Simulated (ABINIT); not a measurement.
# Quasiparticle gap of CaH2O2 (C2) in ABINIT, part 2 of 3

How does a plane-wave GW calculation on CaH2O2 (C2) run from the first input to the gap?

ABINIT 10.8.3; LDA and many-body steps on it, plane waves. Known limits of the many-body steps: not at the basis limit; coarse k mesh.

So far. Step 2 (Ground state): The gap is indirect, with the least direct gap 0.05 eV higher.

## Step 3: Bands along the symmetry lines

Level of this step: DFT, LDA, plane waves, norm-conserving pseudopotentials (ABINIT).

Levels along a band path, at the cheap level, show where the edges lie and whether the meshes to come will hold them.

Input file run.abi:

```
acell 3*1.0 Angstrom
rprim 
  3.158491000000 -1.795717000000 -0.000000000000
  3.158491000000 1.795717000000 -0.000000000000
  -0.632559000000 -0.000000000000 4.971124000000
ntypat 3
znucl 20 1 8
natom 5
typat 1 2 2 3 3
xred 
  0.945035000000 0.054965000000 0.000000000000
  0.146910000000 0.430865000000 0.583473000000
  0.569135000000 0.853090000000 0.416527000000
  0.254064000000 0.361237000000 0.769702000000
  0.638763000000 0.745936000000 0.230298000000
pp_dirpath "pseudos"
pseudos "Ca.upf, H.upf, O.upf"
ecut 36
iscf -2
irdden 1
kptopt 0
nkpt 76
kpt 
  0.00000000 0.00000000 0.00000000
  -0.04151460 0.04151460 0.00000000
  -0.08302921 0.08302921 0.00000000
  -0.12454381 0.12454381 0.00000000
  -0.16605841 0.16605841 0.00000000
  -0.20757302 0.20757302 0.00000000
  -0.24908762 0.24908762 0.00000000
  -0.29060223 0.29060223 0.00000000
  -0.33211683 0.33211683 0.00000000
  -0.66788317 -0.33211683 0.00000000
  -0.64689777 -0.35310223 0.00000000
  -0.62591238 -0.37408762 0.00000000
  -0.60492698 -0.39507302 0.00000000
  -0.58394159 -0.41605841 0.00000000
  -0.56295619 -0.43704381 0.00000000
  -0.54197079 -0.45802921 0.00000000
  -0.52098540 -0.47901460 0.00000000
  -0.50000000 -0.50000000 0.00000000
  -0.43750000 -0.43750000 0.00000000
  -0.37500000 -0.37500000 0.00000000
  -0.31250000 -0.31250000 0.00000000
  -0.25000000 -0.25000000 0.00000000
  -0.18750000 -0.18750000 0.00000000
  -0.12500000 -0.12500000 0.00000000
  -0.06250000 -0.06250000 0.00000000
  0.00000000 0.00000000 0.00000000
  -0.06250000 -0.06250000 0.06250000
  -0.12500000 -0.12500000 0.12500000
  -0.18750000 -0.18750000 0.18750000
  -0.25000000 -0.25000000 0.25000000
  -0.31250000 -0.31250000 0.31250000
  -0.37500000 -0.37500000 0.37500000
  -0.43750000 -0.43750000 0.43750000
  -0.50000000 -0.50000000 0.50000000
  -0.52261870 -0.47738130 0.50000000
  -0.54523741 -0.45476259 0.50000000
  -0.56785611 -0.43214389 0.50000000
  -0.59047481 -0.40952519 0.50000000
  -0.61309352 -0.38690648 0.50000000
  -0.63571222 -0.36428778 0.50000000
  -0.65833093 -0.34166907 0.50000000
  -0.68094963 -0.31905037 0.50000000
  -0.31905037 0.31905037 0.50000000
  -0.27916907 0.27916907 0.50000000
  -0.23928778 0.23928778 0.50000000
  -0.19940648 0.19940648 0.50000000
  -0.15952519 0.15952519 0.50000000
  -0.11964389 0.11964389 0.50000000
  -0.07976259 0.07976259 0.50000000
  -0.03988130 0.03988130 0.50000000
  0.00000000 0.00000000 0.50000000
  0.00000000 0.00000000 0.43750000
  0.00000000 0.00000000 0.37500000
  0.00000000 0.00000000 0.31250000
  0.00000000 0.00000000 0.25000000
  0.00000000 0.00000000 0.18750000
  0.00000000 0.00000000 0.12500000
  0.00000000 0.00000000 0.06250000
  0.00000000 0.00000000 0.00000000
  -0.50000000 0.00000000 0.50000000
  -0.43750000 0.00000000 0.43750000
  -0.37500000 0.00000000 0.37500000
  -0.31250000 0.00000000 0.31250000
  -0.25000000 0.00000000 0.25000000
  -0.18750000 0.00000000 0.18750000
  -0.12500000 0.00000000 0.12500000
  -0.06250000 0.00000000 0.06250000
  0.00000000 0.00000000 0.00000000
  -0.06250000 0.00000000 0.00000000
  -0.12500000 0.00000000 0.00000000
  -0.18750000 0.00000000 0.00000000
  -0.25000000 0.00000000 0.00000000
  -0.31250000 0.00000000 0.00000000
  -0.37500000 0.00000000 0.00000000
  -0.43750000 0.00000000 0.00000000
  -0.50000000 0.00000000 0.00000000
istwfk *1
nband 19
nbdbuf 2
tolwfr 1e-08
nstep 40
prtwf 0
prtvol 0
indata_prefix "in"
outdata_prefix "out"
tmpdata_prefix "tmp"
```

Command:

```sh
$ OMP_NUM_THREADS=1 mpirun -n 4 abinit run.abi > log
```

Numbers of over 12 decimals in the logs are rounded to 6 here.

The log of the run:

```text
.Version 10.8.3 of ABINIT. v10.8.2 released Aug 2026.

 Symmetries : space group C2 (#  5); Bravais mC (1-face-center monocl.)
[... echo of the input left out ...]
== DATASET  1 ==================================================================
-   mpi_nproc: 4, omp_nthreads: 1 (-1 if OMP is not activated)

--- !DatasetInfo
iteration_state: {dtset: 1, }
dimensions: {natom: 5, nkpt: 76, mband: 19, nsppol: 1, nspinor: 1, nspden: 1, mpw: 3966, }
cutoff_energies: {ecut:  36.0, pawecutdg:  -1.0, }
electrons: {nelect:   2.40000000E+01, charge:   0.00000000E+00, occopt:   1.00000000E+00, tsmear:   1.00000000E-02, }

 Real(R)+Recip(G) space primitive vectors, cartesian coordinates (Bohr,Bohr^-1):
 R(1)=  5.9686830 -3.3934133  0.0000000  G(1)=  0.0837706 -0.1473443  0.0106595
 R(2)=  5.9686830  3.3934133  0.0000000  G(2)=  0.0837706  0.1473443  0.0106595
 R(3)= -1.1953633  0.0000000  9.3940629  G(3)=  0.0000000  0.0000000  0.1064502
 Unit cell volume ucvol=  3.8053861E+02 bohr^3
 Angles (23,13,12)=  9.62999696E+01  9.62999696E+01  5.92396100E+01 degrees

 getcut: wavevector=  0.0000  0.0000  0.0000  ngfft=  40  40  54
         ecut(hartree)=     36.000   => boxcut(ratio)=   2.11131

--- Pseudopotential description ------------------------------------------------
- Ca Generated using ONCVPSP code by D. R. Hamann
- 20.00000  10.00000  180309                  znucl, zion, pspdat
12 -1012 2 -1 1724                            pspcod,pspxc,lmax,lloc,mmax
     nproj     2     2     2
  pspatm : epsatm=   12.51424511
         --- l  ekb(1:nproj) -->
             0   10.026170    0.975458
             1    2.942990    0.445396
             2   -3.490458   -1.115963
 pspatm: atomic psp has been read  and splines computed

- H Generated using ONCVPSP code by D. R. Hamann
-  1.00000   1.00000  180309                  znucl, zion, pspdat
12 -1012 1 -1 1180                            pspcod,pspxc,lmax,lloc,mmax
     nproj     2     1     0
  pspatm : epsatm=    0.35439867
         --- l  ekb(1:nproj) -->
[...]
1   -0.275071
 pspatm: atomic psp has been read  and splines computed

- O Generated using ONCVPSP code by D. R. Hamann
-  8.00000   6.00000  201201                  znucl, zion, pspdat
12 -1012 2 -1 926                             pspcod,pspxc,lmax,lloc,mmax
     nproj     2     2     1
  pspatm : epsatm=    6.27558587
         --- l  ekb(1:nproj) -->
[...]
2   -1.033686
 pspatm: atomic psp has been read  and splines computed

--------------------------------------------------------------------------------

================================================================================
 prteigrs : about to open file out_EIG
 Non-SCF case, kpt    1 (  0.00000  0.00000  0.00000), residuals and eigenvalues=
  3.40E-09  2.03E-09  2.14E-09  4.86E-09  2.31E-09  4.28E-09  5.53E-09  3.77E-09
[...]
3.9000E-01
[...]
Non-SCF case, kpt   75 ( -0.43750  0.00000  0.00000), residuals and eigenvalues=
[...]
4.0667E-01
 Non-SCF case, kpt   76 ( -0.50000  0.00000  0.00000), residuals and eigenvalues=
[...]
-1.4237E-01 -1.3941E-01 -4.7669E-02 -1.9041E-02 -8.8469E-03 -3.6307E-03
  2.3880E-01  2.7677E-01  3.0113E-01  3.4338E-01  3.5416E-01  3.8483E-01
  4.0936E-01

--- !ResultsGS
iteration_state: {dtset: 1, }
comment   : Summary of ground state results
lattice_vectors:
- [  5.9686830,  -3.3934133,  -0.0000000, ]
- [  5.9686830,   3.3934133,  -0.0000000, ]
- [ -1.1953633,  -0.0000000,   9.3940629, ]
lattice_lengths: [   6.86589,    6.86589,    9.46981, ]
lattice_angles: [ 96.300,  96.300,  59.240, ] # degrees, (23, 13, 12)
lattice_volume:   3.8053861E+02
convergence: {deltae:  0.000E+00, res2:  0.000E+00, residm:  9.963E-09, diffor:  0.000E+00, }
etotal    :  -7.30302069E+01
entropy   :   0.00000000E+00
fermie    :   1.58557734E-02
cartesian_stress_tensor: null
pressure_GPa: null
xred      :
- [  9.4504E-01,   5.4965E-02,   0.0000E+00, Ca]
- [  1.4691E-01,   4.3087E-01,   5.8347E-01,  H]
- [  5.6913E-01,   8.5309E-01,   4.1653E-01,  H]
- [  2.5406E-01,   3.6124E-01,   7.6970E-01,  O]
- [  6.3876E-01,   7.4594E-01,   2.3030E-01,  O]
cartesian_forces: null
force_length_stats: {min: null, max: null, mean: null, }

 Integrated electronic density in atomic spheres:
 ------------------------------------------------
 Atom  Sphere_radius  Integrated_density
[...]
================================================================================

 ----iterations are completed or convergence reached----

 Mean square residual over all n,k,spin=   54.786E-10; max=  99.630E-10
 reduced coordinates (array xred) for    5 atoms
[...]
cartesian coordinates (angstrom) at end:
    1      3.158491    -1.598314     0.000000
    2      1.455816     0.509903     2.900517
    3      4.228607     0.509903     2.070607
    4      1.456541     0.192452     3.826284
    5      4.227882     0.192452     1.144840
 length scales=  1.889726125908  1.889726125908  1.889726125908 bohr
              =  1.000000000000  1.000000000000  1.000000000000 angstroms
 prteigrs : about to open file out_EIG
 Eigenvalues (hartree) for nkpt=  76  k points:
 kpt#   1, nband= 19, wtk=  1.00000, kpt=  0.0000  0.0000  0.0000 (reduced coord)
[...]
kpt#   2, nband= 19, wtk=  1.00000, kpt= -0.0415  0.0415  0.0000 (reduced coord)
[...]
kpt#   3, nband= 19, wtk=  1.00000, kpt= -0.0830  0.0830  0.0000 (reduced coord)
[...]
kpt#  75, nband= 19, wtk=  1.00000, kpt= -0.4375  0.0000  0.0000 (reduced coord)
[...]
0.35942    0.38396    0.40667
 kpt#  76, nband= 19, wtk=  1.00000, kpt= -0.5000  0.0000  0.0000 (reduced coord)
  -1.33127   -0.66976   -0.64625   -0.64265   -0.59022   -0.56698   -0.14237   -0.13941
  -0.04767   -0.01904   -0.00885   -0.00363    0.23880    0.27677    0.30113    0.34338
   0.35416    0.38483    0.40936

== END DATASET(S) ==============================================================
================================================================================

 -outvars: echo values of variables after computation  --------
            nband          19
             nkpt          76
          spgroup           5
 [... the other variables as echoed above ...]

 Calculation completed.
```

Wall time 34 s (4 MPI ranks of Arm Neoverse V1, shared host); peak memory 0.34 GiB.

Numbers from this step:

```yaml
gap: 3.933 eV
k_of_the_valence_top: 0, 0, 0.5
k_of_the_conduction_bottom: 0, 0, 0
least_direct_gap: 3.987 eV
```

The gap is 3.933 eV, as in the run before at this level.

Electronic bands along the path, in eV, zero at the top of the highest filled band:

```csv
point,band 9,band 10,band 11,band 12,band 13,band 14,band 15,band 16
Γ,-0.97,-0.93,-0.08,-0.05,3.93,7.48,7.71,7.82
halfway,-1.20,-1.00,-0.87,-0.31,5.65,6.96,7.28,8.60
C,-1.44,-1.21,-1.10,-0.25,6.58,7.11,7.22,8.73
jump to C2,-1.44,-1.21,-1.10,-0.25,6.58,7.11,7.22,8.73
halfway,-1.77,-0.95,-0.84,-0.30,6.19,7.07,7.08,8.84
Y2,-1.92,-0.64,-0.62,-0.60,5.84,7.10,7.16,8.95
halfway,-1.19,-0.91,-0.67,-0.26,5.29,6.65,7.37,8.33
Γ,-0.97,-0.93,-0.08,-0.05,3.93,7.48,7.71,7.82
halfway,-1.12,-0.90,-0.64,-0.21,5.36,7.01,7.63,8.27
M2,-1.29,-1.18,-0.76,-0.33,6.55,7.50,8.28,8.30
halfway,-1.21,-1.19,-0.73,-0.61,7.00,7.75,8.22,8.30
D,-1.10,-1.08,-0.87,-0.66,7.51,7.57,7.93,8.43
jump to D2,-1.10,-1.08,-0.87,-0.66,7.51,7.57,7.93,8.43
halfway,-0.98,-0.70,-0.67,-0.38,6.06,7.08,7.34,8.31
A,-1.03,-0.93,-0.34,0.00,5.45,7.04,7.61,7.72
halfway,-1.00,-0.96,-0.18,-0.04,4.56,7.37,7.63,7.77
Γ,-0.97,-0.93,-0.08,-0.05,3.93,7.48,7.71,7.82
jump to L2,-1.27,-0.88,-0.72,-0.37,6.53,7.33,7.79,8.77
halfway,-1.05,-0.85,-0.75,-0.32,5.60,6.79,7.97,8.25
Γ,-0.97,-0.93,-0.08,-0.05,3.93,7.48,7.71,7.82
halfway,-1.10,-0.95,-0.79,-0.29,5.32,6.80,7.58,8.26
V2,-1.73,-0.95,-0.67,-0.53,6.07,7.10,7.76,8.91
```

## Step 4: Empty states on the mesh, 4×4×2 mesh, 53 bands

The sums over transitions need many empty states on a uniform mesh; this step solves for them.

Input file run.abi:

```
acell 3*1.0 Angstrom
rprim 
  3.158491000000 -1.795717000000 -0.000000000000
  3.158491000000 1.795717000000 -0.000000000000
  -0.632559000000 -0.000000000000 4.971124000000
ntypat 3
znucl 20 1 8
natom 5
typat 1 2 2 3 3
xred 
  0.945035000000 0.054965000000 0.000000000000
  0.146910000000 0.430865000000 0.583473000000
  0.569135000000 0.853090000000 0.416527000000
  0.254064000000 0.361237000000 0.769702000000
  0.638763000000 0.745936000000 0.230298000000
pp_dirpath "pseudos"
pseudos "Ca.upf, H.upf, O.upf"
ecut 36
ngkpt 4 4 2
nshiftk 1
shiftk 0 0 0
kptopt 1
chksymbreak 0
iscf -2
irdden 1
istwfk *1
nband 53
nbdbuf 4
tolwfr 1e-09
nstep 60
prtvol 0
indata_prefix "in"
outdata_prefix "out"
tmpdata_prefix "tmp"
```

The log of the run:

```text
.Version 10.8.3 of ABINIT. v10.8.2 released Aug 2026.

 Symmetries : space group C2 (#  5); Bravais mC (1-face-center monocl.)
[... echo of the input left out ...]
== DATASET  1 ==================================================================
-   mpi_nproc: 4, omp_nthreads: 1 (-1 if OMP is not activated)

--- !DatasetInfo
iteration_state: {dtset: 1, }
dimensions: {natom: 5, nkpt: 14, mband: 53, nsppol: 1, nspinor: 1, nspden: 1, mpw: 3966, }
cutoff_energies: {ecut:  36.0, pawecutdg:  -1.0, }
electrons: {nelect:   2.40000000E+01, charge:   0.00000000E+00, occopt:   1.00000000E+00, tsmear:   1.00000000E-02, }

 Real(R)+Recip(G) space primitive vectors, cartesian coordinates (Bohr,Bohr^-1):
 R(1)=  5.9686830 -3.3934133  0.0000000  G(1)=  0.0837706 -0.1473443  0.0106595
 R(2)=  5.9686830  3.3934133  0.0000000  G(2)=  0.0837706  0.1473443  0.0106595
 R(3)= -1.1953633  0.0000000  9.3940629  G(3)=  0.0000000  0.0000000  0.1064502
 Unit cell volume ucvol=  3.8053861E+02 bohr^3
 Angles (23,13,12)=  9.62999696E+01  9.62999696E+01  5.92396100E+01 degrees

 getcut: wavevector=  0.0000  0.0000  0.0000  ngfft=  40  40  54
         ecut(hartree)=     36.000   => boxcut(ratio)=   2.11131

--- Pseudopotential description ------------------------------------------------
- Ca Generated using ONCVPSP code by D. R. Hamann
- 20.00000  10.00000  180309                  znucl, zion, pspdat
12 -1012 2 -1 1724                            pspcod,pspxc,lmax,lloc,mmax
     nproj     2     2     2
  pspatm : epsatm=   12.51424511
         --- l  ekb(1:nproj) -->
             0   10.026170    0.975458
             1    2.942990    0.445396
             2   -3.490458   -1.115963
 pspatm: atomic psp has been read  and splines computed

- H Generated using ONCVPSP code by D. R. Hamann
-  1.00000   1.00000  180309                  znucl, zion, pspdat
12 -1012 1 -1 1180                            pspcod,pspxc,lmax,lloc,mmax
     nproj     2     1     0
  pspatm : epsatm=    0.35439867
         --- l  ekb(1:nproj) -->
[...]
1   -0.275071
 pspatm: atomic psp has been read  and splines computed

- O Generated using ONCVPSP code by D. R. Hamann
-  8.00000   6.00000  201201                  znucl, zion, pspdat
12 -1012 2 -1 926                             pspcod,pspxc,lmax,lloc,mmax
     nproj     2     2     1
  pspatm : epsatm=    6.27558587
         --- l  ekb(1:nproj) -->
[...]
2   -1.033686
 pspatm: atomic psp has been read  and splines computed

--------------------------------------------------------------------------------

================================================================================
 prteigrs : about to open file out_EIG
 Non-SCF case, kpt    1 (  0.00000  0.00000  0.00000), residuals and eigenvalues=
  3.42E-10  4.58E-10  3.76E-10  4.25E-10  5.41E-10  5.50E-10  2.84E-10  5.27E-10
  1.70E-10  3.63E-10  8.36E-10  3.13E-10  2.42E-10  1.47E-10  3.34E-10  6.30E-10
  1.84E-10  2.10E-10  5.44E-10  2.72E-10  3.61E-10  3.11E-10  1.98E-10  1.92E-10
[...]
8.16E-10  8.07E-10  1.97E-09  4.12E-06  2.80E-07
 -1.3327E+00 -6.6068E-01 -6.3972E-01 -6.3966E-01 -6.0512E-01 -5.6371E-01
 -1.7938E-01 -1.0903E-01 -1.9616E-02 -1.8206E-02  1.3050E-02  1.3865E-02
  1.6039E-01  2.9081E-01  2.9932E-01  3.0308E-01  3.2950E-01  3.6480E-01
[...]
1.0336E+00  1.0930E+00  1.1464E+00  1.1557E+00  1.2026E+00  1.2939E+00
  1.3285E+00  1.3446E+00  1.4091E+00  1.4294E+00  1.4608E+00  1.4908E+00
  1.4952E+00  1.5115E+00  1.5503E+00  1.5863E+00  1.5916E+00
 prteigrs : prtvol=0 or 1, do not print more k-points.

--- !ResultsGS
iteration_state: {dtset: 1, }
comment   : Summary of ground state results
lattice_vectors:
- [  5.9686830,  -3.3934133,  -0.0000000, ]
- [  5.9686830,   3.3934133,  -0.0000000, ]
- [ -1.1953633,  -0.0000000,   9.3940629, ]
lattice_lengths: [   6.86589,    6.86589,    9.46981, ]
lattice_angles: [ 96.300,  96.300,  59.240, ] # degrees, (23, 13, 12)
lattice_volume:   3.8053861E+02
convergence: {deltae:  0.000E+00, res2:  0.000E+00, residm:  9.974E-10, diffor:  0.000E+00, }
etotal    :  -7.30302069E+01
entropy   :   0.00000000E+00
fermie    :   1.58557734E-02
cartesian_stress_tensor: null
pressure_GPa: null
xred      :
- [  9.4504E-01,   5.4965E-02,   0.0000E+00, Ca]
- [  1.4691E-01,   4.3087E-01,   5.8347E-01,  H]
- [  5.6913E-01,   8.5309E-01,   4.1653E-01,  H]
- [  2.5406E-01,   3.6124E-01,   7.6970E-01,  O]
- [  6.3876E-01,   7.4594E-01,   2.3030E-01,  O]
cartesian_forces: null
force_length_stats: {min: null, max: null, mean: null, }

 Integrated electronic density in atomic spheres:
 ------------------------------------------------
 Atom  Sphere_radius  Integrated_density
[...]
================================================================================

 ----iterations are completed or convergence reached----

 Mean square residual over all n,k,spin=   44.230E-11; max=  99.743E-11
 reduced coordinates (array xred) for    5 atoms
[...]
0.254064000000      0.361237000000      0.769702000000
       0.638763000000      0.745936000000      0.230298000000

 cartesian coordinates (angstrom) at end:
    1      3.158491    -1.598314     0.000000
    2      1.455816     0.509903     2.900517
    3      4.228607     0.509903     2.070607
    4      1.456541     0.192452     3.826284
    5      4.227882     0.192452     1.144840
 length scales=  1.889726125908  1.889726125908  1.889726125908 bohr
              =  1.000000000000  1.000000000000  1.000000000000 angstroms
 prteigrs : about to open file out_EIG
 Eigenvalues (hartree) for nkpt=  14  k points:
 kpt#   1, nband= 53, wtk=  0.03125, kpt=  0.0000  0.0000  0.0000 (reduced coord)
[...]
0.97456    0.98796    0.99538    1.03339    1.03364    1.09302    1.14636    1.15565
   1.20255    1.29387    1.32851    1.34461    1.40909    1.42944    1.46078    1.49081
   1.49521    1.51151    1.55029    1.58627    1.59158
 prteigrs : prtvol=0 or 1, do not print more k-points.

== END DATASET(S) ==============================================================
================================================================================

 -outvars: echo values of variables after computation  --------
            nband          53
             nkpt          14
          spgroup           5
 [... the other variables as echoed above ...]

 Calculation completed.
```

Run time: 19 s. Hardware: 4 MPI ranks; peak memory 0.31 GiB.

This step gave:

```yaml
gap: 3.933 eV
k_of_the_valence_top: 0, 0, 0.5
k_of_the_conduction_bottom: 0, 0, 0
least_direct_gap: 3.987 eV
k_points_computed: 14
lowest_point_of_the_top_converged_band_above_the_valence_top: 37.39 eV
```

On this mesh the gap is 3.933 eV.

[end of part 2 of 3]

[Paths, hosts, dates, memory and timing lines, banners, echoed tables and standing remarks are left out of the program output.]

[Logs are printed without paths, hosts, clocks, repeated set-up lines and the standing remarks that a program may print on its own settings, such as how far it seeks lower states.]

[Runs of the session that timed out or met a known fault of the program may be left out.]

[Hosts, paths, dates, database ids (printed as entryN), source tags and the programs' standing remarks are cut or masked in the printed files.]

[G0W0 gaps are taken among the corrected bands and points alone; a level outside them can change the order at an edge.]

[Where the unnamed code stands beside ABINIT at settings called matched, ABINIT's density can come from a denser mesh and the files from another edition; pairs whose starting gaps differed by over 0.03 eV were left out, so agreement reads better than it is.]
